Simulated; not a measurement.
## Al2O3 (R-3c): As_O, q = 0

Aim: the structure, spin and electronic states of As_O in Al2O3 (R-3c) with charge 0. The model is a cell of 80 host atoms with 1 O taken out and 1 As put in.

Program: an electronic-structure code. Level of theory: plane-wave PAW DFT, PBEsol; relaxation and single points of a defect supercell. Results are calculated unless marked as measured.

**1. The structure**

The cell holds 80 atoms: 32 Al, 47 O and 1 As. Its edges and angles: a = 10.278 Å, b = 10.278 Å, c = 10.278 Å, α = 55.3°, β = 55.3°, γ = 55.3°. It derives from Al2O3 (space group R-3c). Nearest the centre at fractional (0.625, 0.278, 0.472): As49 at 0.00 Å, Al2 at 1.86 Å, Al41 at 1.86 Å, Al53 at 1.97 Å, Al54 at 1.97 Å, O16 at 2.53 Å, O80 at 2.53 Å, O58 at 2.62 Å.

The host's dielectric constants go in as inputs: (3.29, 3.29, 3.26) for the electrons alone, (9.66, 9.66, 11.75) with the ions, from a response run on this crystal (DFPT, PBEsol) at that run's own cell.

The cell's shortest repeat is 9.5 Å.

The total moment is held at 1 μB.

**2. Relaxation, PBEsol**

Random displacements of about 0.05 Å break the site symmetry at the start, so that the relaxation can reach a distorted minimum if there is one. Forces are taken at one point at (¼, ¼, ¼). The electron count is odd, so at least one spin is unpaired; this run locks the moment at 1 μB.

Contents of q0_M1.relax/input.yaml:

```yaml
crystal:
  lattice:
    - [4.77330533, 2.75586912, 8.67524507]
    - [-4.77330533, 2.75586912, 8.67524507]
    - [0.0, -5.51173823, 8.67524507]
  atoms:
    - { symbol: Al, position: [0.3239766, 0.3239766, 0.3239766] }
    - { symbol: Al, position: [0.4260234, 0.4260234, 0.4260234] }
    - { symbol: Al, position: [0.0739766, 0.0739766, 0.0739766] }
    - { symbol: Al, position: [0.1760234, 0.1760234, 0.1760234] }
    - { symbol: O, position: [0.22208415, 0.02791585, 0.375] }
    - { symbol: O, position: [0.47208415, 0.125, 0.27791585] }
    - { symbol: O, position: [0.02791585, 0.375, 0.22208415] }
    - { symbol: O, position: [0.375, 0.22208415, 0.02791585] }
    - { symbol: O, position: [0.125, 0.27791585, 0.47208415] }
    - { symbol: O, position: [0.27791585, 0.47208415, 0.125] }
    - { symbol: Al, position: [0.3239766, 0.3239766, 0.8239766] }
    - { symbol: Al, position: [0.4260234, 0.4260234, 0.9260234] }
    - { symbol: Al, position: [0.0739766, 0.0739766, 0.5739766] }
    - { symbol: Al, position: [0.1760234, 0.1760234, 0.6760234] }
    - { symbol: O, position: [0.22208415, 0.02791585, 0.875] }
    - { symbol: O, position: [0.47208415, 0.125, 0.77791585] }
    - { symbol: O, position: [0.02791585, 0.375, 0.72208415] }
    - { symbol: O, position: [0.375, 0.22208415, 0.52791585] }
    - { symbol: O, position: [0.125, 0.27791585, 0.97208415] }
    - { symbol: O, position: [0.27791585, 0.47208415, 0.625] }
    - { symbol: Al, position: [0.3239766, 0.8239766, 0.3239766] }
    - { symbol: Al, position: [0.4260234, 0.9260234, 0.4260234] }
    - { symbol: Al, position: [0.0739766, 0.5739766, 0.0739766] }
    - { symbol: Al, position: [0.1760234, 0.6760234, 0.1760234] }
    - { symbol: O, position: [0.22208415, 0.52791585, 0.375] }
    - { symbol: O, position: [0.47208415, 0.625, 0.27791585] }
    - { symbol: O, position: [0.02791585, 0.875, 0.22208415] }
    - { symbol: O, position: [0.375, 0.72208415, 0.02791585] }
    - { symbol: O, position: [0.125, 0.77791585, 0.47208415] }
    - { symbol: O, position: [0.27791585, 0.97208415, 0.125] }
    - { symbol: Al, position: [0.3239766, 0.8239766, 0.8239766] }
    - { symbol: Al, position: [0.4260234, 0.9260234, 0.9260234] }
    - { symbol: Al, position: [0.0739766, 0.5739766, 0.5739766] }
    - { symbol: Al, position: [0.1760234, 0.6760234, 0.6760234] }
    - { symbol: O, position: [0.22208415, 0.52791585, 0.875] }
    - { symbol: O, position: [0.47208415, 0.625, 0.77791585] }
    - { symbol: O, position: [0.02791585, 0.875, 0.72208415] }
    - { symbol: O, position: [0.375, 0.72208415, 0.52791585] }
    - { symbol: O, position: [0.125, 0.77791585, 0.97208415] }
    - { symbol: O, position: [0.27791585, 0.97208415, 0.625] }
    - { symbol: Al, position: [0.8239766, 0.3239766, 0.3239766] }
    - { symbol: Al, position: [0.9260234, 0.4260234, 0.4260234] }
    - { symbol: Al, position: [0.5739766, 0.0739766, 0.0739766] }
    - { symbol: Al, position: [0.6760234, 0.1760234, 0.1760234] }
    - { symbol: O, position: [0.72208415, 0.02791585, 0.375] }
    - { symbol: O, position: [0.97208415, 0.125, 0.27791585] }
    - { symbol: O, position: [0.52791585, 0.375, 0.22208415] }
    - { symbol: O, position: [0.875, 0.22208415, 0.02791585] }
    - { symbol: As, position: [0.625, 0.27791585, 0.47208415] }
    - { symbol: O, position: [0.77791585, 0.47208415, 0.125] }
    - { symbol: Al, position: [0.8239766, 0.3239766, 0.8239766] }
    - { symbol: Al, position: [0.9260234, 0.4260234, 0.9260234] }
    - { symbol: Al, position: [0.5739766, 0.0739766, 0.5739766] }
    - { symbol: Al, position: [0.6760234, 0.1760234, 0.6760234] }
    - { symbol: O, position: [0.72208415, 0.02791585, 0.875] }
    - { symbol: O, position: [0.97208415, 0.125, 0.77791585] }
    - { symbol: O, position: [0.52791585, 0.375, 0.72208415] }
    - { symbol: O, position: [0.875, 0.22208415, 0.52791585] }
    - { symbol: O, position: [0.625, 0.27791585, 0.97208415] }
    - { symbol: O, position: [0.77791585, 0.47208415, 0.625] }
    - { symbol: Al, position: [0.8239766, 0.8239766, 0.3239766] }
    - { symbol: Al, position: [0.9260234, 0.9260234, 0.4260234] }
    - { symbol: Al, position: [0.5739766, 0.5739766, 0.0739766] }
    - { symbol: Al, position: [0.6760234, 0.6760234, 0.1760234] }
    - { symbol: O, position: [0.72208415, 0.52791585, 0.375] }
    - { symbol: O, position: [0.97208415, 0.625, 0.27791585] }
    - { symbol: O, position: [0.52791585, 0.875, 0.22208415] }
    - { symbol: O, position: [0.875, 0.72208415, 0.02791585] }
    - { symbol: O, position: [0.625, 0.77791585, 0.47208415] }
    - { symbol: O, position: [0.77791585, 0.97208415, 0.125] }
    - { symbol: Al, position: [0.8239766, 0.8239766, 0.8239766] }
    - { symbol: Al, position: [0.9260234, 0.9260234, 0.9260234] }
    - { symbol: Al, position: [0.5739766, 0.5739766, 0.5739766] }
    - { symbol: Al, position: [0.6760234, 0.6760234, 0.6760234] }
    - { symbol: O, position: [0.72208415, 0.52791585, 0.875] }
    - { symbol: O, position: [0.97208415, 0.625, 0.77791585] }
    - { symbol: O, position: [0.52791585, 0.875, 0.72208415] }
    - { symbol: O, position: [0.875, 0.72208415, 0.52791585] }
    - { symbol: O, position: [0.625, 0.77791585, 0.97208415] }
    - { symbol: O, position: [0.77791585, 0.97208415, 0.625] }
  host:
    repeats: [2, 2, 2]
    atoms:
      - { symbol: Al, position: [0.6479532, 0.6479532, 0.6479532] }
      - { symbol: Al, position: [0.8520468, 0.8520468, 0.8520468] }
      # ... 8 more atoms of the perfect host
basis:
  ecutwfc: 420
  xc_grid: 2
hamiltonian:
  xc: pbesol
  pseudopotentials: { kind: paw, paw: { folder: soft_1 }, xc_functional: pbe }
kpoints:
  mp_grid: { grid: [1, 1, 1], shift: [0.25, 0.25, 0.25] }
magnetization:
  spin_polarized: true
  initial_magnetization: 1
  spin_locking: { lock_magnetization: hard }
scf:
  occupations: { method: fixed }
  max_iter: 60
output:
  forces: true
  charged_corrections:
    epsilon: [3.29, 3.29, 3.26]
    static_epsilon: [9.66, 9.66, 11.75]
    defect_position: [0.625, 0.277916, 0.472084]
relax:
  f_tol: 0.02
  max_steps: 80
  random_displacement: { amplitude: 0.05, seed: 9609 }
checkpoint:
  write: "../q0_M1.relax.run"
  compress: false
  write_wavefunctions: true
  write_every: 100000
```

The run is started by

```sh
dft run input.yaml --threads 4 --pin off --max-ram 7536MiB --backend cpu --events-out ev --progress --plain --runs-dir out
```

Numbers of over 12 decimals in the logs are rounded to 6 here.

The program printed:

```text
[... repeated set-up lines and file paths are left out, and long positions are rounded to six places ...]
Engine: dft, aarch64-unknown-linux-gnu
Pseudopotentials: kind: paw
Pseudopotential: Al, paw, valence charge 3, recommended cutoff 420 eV (normal), soft_1/Al.paw
Pseudopotential: O, paw, valence charge 6, recommended cutoff 420 eV (normal), soft_1/O.paw
Pseudopotential: As, paw, valence charge 15, recommended cutoff 420 eV (normal), soft_1/As.paw
Functional definition: PBEsol
  exchange = pbesol_x
  correlation = pbesol_c
Crystal: 80 atoms, lattice volume = 684.717 Å³
Basis set: ecut = 420 eV, 13355 PW (Γ), exchange–correlation on 144×144×144 points (8 copies of the dense FFT grid, shifted against one another)
Bands: 277, of which v1, the nominal top of the filled ones, is band 197 counted from 1 (196 counted from 0)
Symmetry: 1 space group operations
k-points: 1
Non-local potential: Al, projectors of the file, l = 0: 2, l = 1: 2, l = 2: 1
Non-local potential: O, projectors of the file, l = 0: 2, l = 1: 2, l = 2: 1
Non-local potential: As, projectors of the file, l = 0: 2, l = 1: 2, l = 2: 3, l = 3: 1
PAW form: soft (Blöchl's): semilocal exchange-correlation on the pseudo side does not see the compensation charge
PAW frozen core: Al, regenerated for the run's functional, and the local potential with it (the file was generated under x = pbe(κ = 0.804, μ = 0.219515), c = pbe(β = 0.066725))
PAW frozen core: O, regenerated for the run's functional, and the local potential with it (the file was generated under x = pbe(κ = 0.804, μ = 0.219515), c = pbe(β = 0.066725))
PAW frozen core: As, regenerated for the run's functional, and the local potential with it (the file was generated under x = pbe(κ = 0.804, μ = 0.219515), c = pbe(β = 0.066725))
PAW one-centre angular grid: Al, 110 points (default); XC on 64 Gauss nodes
PAW one-centre angular grid: O, 110 points (default); XC on 64 Gauss nodes
PAW one-centre angular grid: As, 590 points (default); XC on 64 Gauss nodes
Initial density: superposition of atomic densities (chi_scale 0.1, normalization cell, long waves kept (reshape's long-wave potential 0.71 eV rms))
Starting moments: Σ|m| = 1 μB on 80 of 80 sites
Initial wavefunctions: pseudopotential atomic-orbital guess
Functional: x = pbesol(κ = 0.804, μ = 0.123457), c = pbesol(β = 0.046)
SCF iter   1: F=—  HF=-48099.937046 eV  |F-HF|=—  |Δ(HF+E_count)|=         —  Δρ=5.71e-2 (↑5.71e-2 ↓5.66e-2)  dr2=1.14e2  dr2_m=1.52e-1  M=1.000 μB ∫|m|=1.011 μB  β_m=0.30  ethr=3.10e-3  ⟨swp⟩=5.0  Hψ=1714  notcnv=0  defer=148
preconditioner: auto → Resta (q_TF=auto, 2.487 Å⁻¹)  ε∞=3.4  [insulator: Δε(μ)=0.042 eV  Ē_g=17.972 eV  n_scr=174 (ndim 8)  ℏωp=27.8 eV  f_vac=0.000  ε∞_Penn≈3.4]
spin=Collinear: Resta preconditioning applied to the charge; magnetization (m = ρ↑ − ρ↓) channel mixes plain (no charge-response kernel on spin).
SCF iter   2: F=—  HF=-48076.270476 eV  |F-HF|=—  |Δ(HF+E_count)|=    2.37e1  Δρ=3.07e-2 (↑3.07e-2 ↓3.05e-2)  dr2=4.02e1  dr2_m=6.30e-2  M=1.000 μB ∫|m|=1.061 μB  β_m=0.47  ethr=3.10e-3  ⟨swp⟩=3.0  Hψ=985  notcnv=0  defer=155
SCF iter   3: F=—  HF=-48065.635284 eV  |F-HF|=—  |Δ(HF+E_count)|=    1.06e1  Δρ=1.53e-2 (↑1.26e-2 ↓1.53e-2)  dr2=3.27e0  dr2_m=1.52e-1  M=1.000 μB ∫|m|=1.140 μB  β_m=0.50  ethr=3.10e-3  ⟨swp⟩=3.0  Hψ=881  notcnv=0  defer=157
SCF iter   4: F=—  HF=-48065.023364 eV  |F-HF|=—  |Δ(HF+E_count)|=   6.12e-1  Δρ=6.97e-3 (↑6.26e-3 ↓6.97e-3)  dr2=6.11e-1  dr2_m=5.07e-2  M=1.000 μB ∫|m|=1.115 μB  β_m=0.62  ethr=8.31e-4  ⟨swp⟩=2.0  Hψ=970  notcnv=0  defer=157
SCF iter   5: F=—  HF=-48064.996189 eV  |F-HF|=—  |Δ(HF+E_count)|=   2.72e-2  Δρ=1.99e-3 (↑1.59e-3 ↓1.99e-3)  dr2=5.59e-2  dr2_m=3.35e-3  M=1.000 μB ∫|m|=1.084 μB  β_m=0.67  ethr=1.56e-4  ⟨swp⟩=2.0  Hψ=885  notcnv=0  defer=157
SCF iter   6: F=—  HF=-48065.000945 eV  |F-HF|=—  |Δ(HF+E_count)|=   4.76e-3  Δρ=4.44e-4 (↑4.44e-4 ↓3.92e-4)  dr2=3.42e-3  dr2_m=1.08e-4  M=1.000 μB ∫|m|=1.071 μB  β_m=0.72  ethr=1.42e-5  ⟨swp⟩=3.0  Hψ=801  notcnv=0  defer=157
SCF iter   7: F=—  HF=-48065.002000 eV  |F-HF|=—  |Δ(HF+E_count)|=   1.05e-3  Δρ=2.10e-4 (↑1.95e-4 ↓2.10e-4)  dr2=8.44e-4  dr2_m=1.60e-5  M=1.000 μB ∫|m|=1.068 μB  β_m=0.70  ethr=8.71e-7  ⟨swp⟩=2.0  Hψ=862  notcnv=0  defer=157
SCF iter   8: F=—  HF=-48065.002040 eV  |F-HF|=—  |Δ(HF+E_count)|=   4.06e-5  Δρ=4.41e-5 (↑4.05e-5 ↓4.41e-5)  dr2=4.39e-5  dr2_m=8.80e-7  M=1.000 μB ∫|m|=1.067 μB  β_m=0.85  ethr=2.15e-7  ⟨swp⟩=2.0  Hψ=796  notcnv=0  defer=157
SCF iter   9: F=—  HF=-48065.002060 eV  |F-HF|=—  |Δ(HF+E_count)|=   1.95e-5  Δρ=3.23e-5 (↑2.89e-5 ↓3.23e-5)  dr2=1.88e-5  dr2_m=1.83e-7  M=1.000 μB ∫|m|=1.067 μB  β_m=0.73  ethr=2.54e-9  ⟨swp⟩=4.0  Hψ=1523  notcnv=0
SCF iter  10: F=-48065.002056 eV  HF=-48065.002056 eV  |F-HF|=3.18e-7  |Δ(HF+E_count)|=   3.20e-6  Δρ=6.79e-6 (↑6.08e-6 ↓6.79e-6)  dr2=8.50e-7  dr2_m=9.29e-9  M=1.000 μB ∫|m|=1.067 μB  ethr=2.54e-9  ⟨swp⟩=3.0  Hψ=1292  notcnv=0
SCF 1 converged in 10 iterations: F = -48065.002056 eV  dr2 = 8.50e-7
  greatest PAW one-centre occupation: 1.000 electrons in one spin orbital (limit 2), on the As atom at site 48 (counted from 0), in its partial waves of l = 2
relax step   1: F+E_penalty+E_count = -48065.00205615 eV  Δ(F+E_penalty+E_count) = +0.000e0 eV  max|allowed force component| = 1.225e1 eV/Å  Δτ_max = 0.0000 Å  (10 SCF iters, dr2 threshold 1.00e-5 eV, accepted)
[... the SCF cycles and remarks between the steps are left out from here to the last step ...]
relax step   2: F+E_penalty+E_count = -48070.97380619 eV  Δ(F+E_penalty+E_count) = -5.972e0 eV  max|allowed force component| = 4.179e0 eV/Å  Δτ_max = 0.1948 Å  (6 SCF iters, dr2 threshold 1.00e-4 eV, accepted)
relax step   3: F+E_penalty+E_count = -48073.37031421 eV  Δ(F+E_penalty+E_count) = -2.397e0 eV  max|allowed force component| = 4.910e-1 eV/Å  Δτ_max = 0.2000 Å  (6 SCF iters, dr2 threshold 1.00e-4 eV, accepted)
relax step   4: F+E_penalty+E_count = -48073.47706665 eV  Δ(F+E_penalty+E_count) = -1.068e-1 eV  max|allowed force component| = 2.569e-1 eV/Å  Δτ_max = 0.0458 Å  (5 SCF iters, dr2 threshold 1.51e-5 eV, accepted)
relax step   5: F+E_penalty+E_count = -48073.48192606 eV  Δ(F+E_penalty+E_count) = -4.859e-3 eV  max|allowed force component| = 5.953e-2 eV/Å  Δτ_max = 0.0079 Å  (5 SCF iters, dr2 threshold 4.13e-6 eV, accepted)
SCF iter   1: F=—  HF=-48073.481994 eV  |F-HF|=—  |Δ(HF+E_count)|=         —  Δρ=1.62e-4 (↑1.40e-4 ↓1.62e-4)  dr2=5.80e-4  dr2_m=1.31e-5  M=1.000 μB ∫|m|=1.075 μB  β_m=0.30  ethr=1.29e-6  ⟨swp⟩=4.0  Hψ=1129  notcnv=0  defer=157
SCF iter   2: F=—  HF=-48073.481898 eV  |F-HF|=—  |Δ(HF+E_count)|=   9.58e-5  Δρ=1.05e-4 (↑8.98e-5 ↓1.05e-4)  dr2=2.36e-4  dr2_m=6.24e-6  M=1.000 μB ∫|m|=1.075 μB  β_m=0.55  ethr=1.48e-7  ⟨swp⟩=2.0  Hψ=962  notcnv=0  defer=156
SCF iter   3: F=—  HF=-48073.481829 eV  |F-HF|=—  |Δ(HF+E_count)|=   6.92e-5  Δρ=1.96e-5 (↑1.66e-5 ↓1.96e-5)  dr2=5.86e-6  dr2_m=2.50e-7  M=1.000 μB ∫|m|=1.075 μB  β_m=0.61  ethr=6.01e-8  ⟨swp⟩=2.0  Hψ=802  notcnv=0  defer=149
SCF iter   4: F=—  HF=-48073.482291 eV  |F-HF|=—  |Δ(HF+E_count)|=   4.62e-4  Δρ=9.43e-6 (↑9.43e-6 ↓8.96e-6)  dr2=1.34e-6  dr2_m=3.94e-8  M=1.000 μB ∫|m|=1.075 μB  β_m=0.76  ethr=1.49e-9  ⟨swp⟩=2.0  Hψ=801  notcnv=0  defer=149
iter 5 did not close the SCF: its close was put off for a magnetic moment that had not settled (scf_convergence_deferred on its scf_iter line)
SCF iter   5: F=-48073.482291 eV  HF=-48073.482291 eV  |F-HF|=1.85e-8  |Δ(HF+E_count)|=   6.83e-8  Δρ=1.58e-6 (↑1.39e-6 ↓1.58e-6)  dr2=4.50e-8  dr2_m=7.23e-10  M=1.000 μB ∫|m|=1.075 μB  β_m=0.75  ethr=2.54e-11  ⟨swp⟩=2.0  Hψ=1653  notcnv=0
SCF iter   6: F=-48073.482291 eV  HF=-48073.482291 eV  |F-HF|=3.76e-9  |Δ(HF+E_count)|=   6.63e-9  Δρ=7.98e-7 (↑7.98e-7 ↓7.68e-7)  dr2=1.10e-8  dr2_m=1.55e-10  M=1.000 μB ∫|m|=1.075 μB  ethr=1.14e-11  ⟨swp⟩=2.0  Hψ=1375  notcnv=0
SCF 6 converged in 6 iterations: F = -48073.482291 eV  dr2 = 1.10e-8
relax step   6: F+E_penalty+E_count = -48073.48229101 eV  Δ(F+E_penalty+E_count) = -3.650e-4 eV  max|allowed force component| = 5.064e-3 eV/Å  Δτ_max = 0.0049 Å  (6 SCF iters, accepted)
NSCF: frozen V_eff on 1 k-points
the band table was solved once a step of the walk had ended and its energy, with any forces and stress, was formed, with the checks that follow a solve (2789 applications of the Hamiltonian). They found nothing against the state; [...]
SCF converged after 6 iterations
Stability checked in part: among states of this total moment the steps that led to this state did not find it unstable. No probe was made; neither looks for a lower state of another moment (fixed_total_moment; see scf.lower_state_search)
Magnetization: 1.0000 μB (197.0000 up, 196.0000 down)
Absolute magnetization: 1.0765 μB (∫|ρ↑−ρ↓|, with the PAW one-centre terms)
Spin contamination: 0.0018 ħ² per cell (⟨S²⟩ above its minimum at these occupations)
Per-site moments (μB) at R_I (Å): [(6.123679781477031e-5, 0.755963), (-0.000838742, 0.729338), (-1.2098446151508578e-5, 0.764835), [... 77 left out ...]
Free energy (F): -48073.482291 eV
Harris-Foulkes:  -48073.482291 eV  (|F-HF|=3.76e-9)
Internal energy: -48073.482291 eV  (E = F + TS)
E sigma→0 (E₀):  -48073.482291 eV
Fermi energy:    10.370587 (↑ 10.370587, ↓ 10.170805) eV
--- Per-component energies (eV) ---
  E_band       = 335.059293
  E_kinetic    = 9052.146745
  E_local      = -17296.337199  (includes V_loc(G=0)·N_el)
  E_nonlocal   = 2389.985052
  E_hartree    = 6948.692749
  E_xc         = -4689.780114
  E_vxc        = -5410.567882  (∫ρ·V_xc dr)
  E_paw        = -23995.906097  (= ΣΔE_a)
  E_vpaw       = -2297.590621  (= ΣTr[D̂ρ^β])
  E_aug_tail   = 0.037268  (compensation charges beyond the density's cutoff)
  E_ewald      = -20485.558108
  E_core_change = 3.237412  (= ΣΔE_core)
  E_smearing   = -0.000000  (= −TS)
  E_closure    = -0.000000  (closes the sum)
  Σ components = -48073.482291   (vs F -48073.482291, Δ=0.00e0)
--- Forces (eV/Å), atoms counted from 1 ---
  atom   1  Al    -0.00007368    -0.00037862    -0.00050979
  atom   2  Al    -0.00343359    -0.00014133     0.00243317
  [... 13 atoms left out ...]
  atom  16  O     -0.00489364    -0.00094414    -0.00190587
  [... 1 atom left out ...]
  atom  18  O      0.00015971    -0.00009944     0.00034432
  [... 22 atoms left out ...]
  atom  41  Al     0.00226759     0.00506447    -0.00279128
  [... 3 atoms left out ...]
  atom  45  O      0.00026487     0.00115706     0.00071733
  [... 3 atoms left out ...]
  atom  49  As    -0.00418713     0.00451588     0.00054852
  [... 3 atoms left out ...]
  atom  53  Al     0.00241434    -0.00343551    -0.00245882
  atom  54  Al     0.00231312    -0.00366970     0.00259196
  [... 3 atoms left out ...]
  atom  58  O      0.00036799     0.00067255     0.00026687
  [... 21 atoms left out ...]
  atom  80  O      0.00351757     0.00336705     0.00105683
  max |Σ_I F_I| component: 6.79e-5 eV/Å
--- Band table (eV) ---
  k-point 0 ↑: bands = ["-23.3757", "-23.3090", "-23.3084", "-23.1273", [... 269 left out ...] "20.7140", "20.7719", "20.8387", "20.8930"]
  k-point 0 ↓: bands = ["-23.2435", "-23.2039", "-23.2034", "-23.1053", [... 269 left out ...] "20.7255", "20.7957", "20.8470", "20.9039"]
--- Relaxed structure (6 steps of the walk, 6 accepted, 0 SCFs on fresh bases) ---
  F+E_penalty+E_count = -48073.48229101 eV   max|allowed force component| = 5.064e-3 eV/Å
  atoms:
    - { symbol: Al, position: [0.321928, 0.318789, 0.324229] }
    - { symbol: Al, position: [0.385480, 0.459935, 0.417182] }
    [... 13 atoms left out ...]
    - { symbol: O, position: [0.466343, 0.115223, 0.789852] }
    [... 1 atom left out ...]
    - { symbol: O, position: [0.363133, 0.219504, 0.529922] }
    [... 22 atoms left out ...]
    - { symbol: Al, position: [0.863965, 0.332377, 0.289705] }
    [... 3 atoms left out ...]
    - { symbol: O, position: [0.717845, 0.026915, 0.380099] }
    [... 3 atoms left out ...]
    - { symbol: As, position: [0.624733, 0.298415, 0.451098] }
    [... 3 atoms left out ...]
    - { symbol: Al, position: [0.556558, 0.064580, 0.590007] }
    - { symbol: Al, position: [0.692891, 0.159555, 0.684968] }
    [... 3 atoms left out ...]
    - { symbol: O, position: [0.886321, 0.219651, 0.530041] }
    [... 21 atoms left out ...]
    - { symbol: O, position: [0.783138, 0.959709, 0.634338] }
```

Elapsed: 3 min, on 4 threads of Arm Neoverse N1, shared host; peak memory 2.3 GiB; 12 min of CPU time.

Relaxation path:

```tsv
step	energy less that of the first step (eV)	largest force component (eV/Å)
1	0.0000	12.2479
2	-5.9718	4.1792
3	-8.3683	0.4910
4	-8.4750	0.2569
5	-8.4799	0.0595
6	-8.4802	0.0051
```

The atoms that moved most (Å, from the sites as typed, ahead of the random displacement, the mean shift of all atoms taken out):

```tsv
atom	dx	dy	dz	length
Al2	-0.358	0.035	-0.128	0.382
Al41	0.148	0.327	0.129	0.381
As49	-0.102	0.176	0.000	0.203
Al53	-0.041	-0.158	-0.087	0.185
Al54	0.157	-0.044	0.087	0.185
O25	-0.126	-0.049	-0.069	0.152
O7	0.105	0.085	0.069	0.152
O26	-0.115	0.077	-0.049	0.146
```

The largest force component ends at 0.0051 eV/Å, within the tolerance of 0.02 eV/Å. The energy fell by 8.48 eV, counted from the randomly displaced start.

Neighbours of As49 at the end:

```tsv
atom	distance (Å)
Al41	2.144
Al2	2.144
Al53	2.276
Al54	2.276
O47	2.732
O65	2.733
O45	2.778
O57	2.779
O18	2.793
O58	2.793
O80	2.811
O16	2.811
O50	2.833
O26	2.833
```

[end of part 1 of 2]

[Logs are printed without paths, hosts, clocks, repeated set-up lines and the standing remarks that a program may print on its own settings, such as how far it seeks lower states.]

[Hosts, paths, dates, database ids (printed as entryN), source tags and the programs' standing remarks are cut or masked in the printed files.]

[A defect's name tells the site on which it was built; relaxed atoms can leave that site.]

[For some hosts the program warned that the k-mesh of the response run may be too coarse for force constants and the static dielectric constant; such warnings are not shown here.]
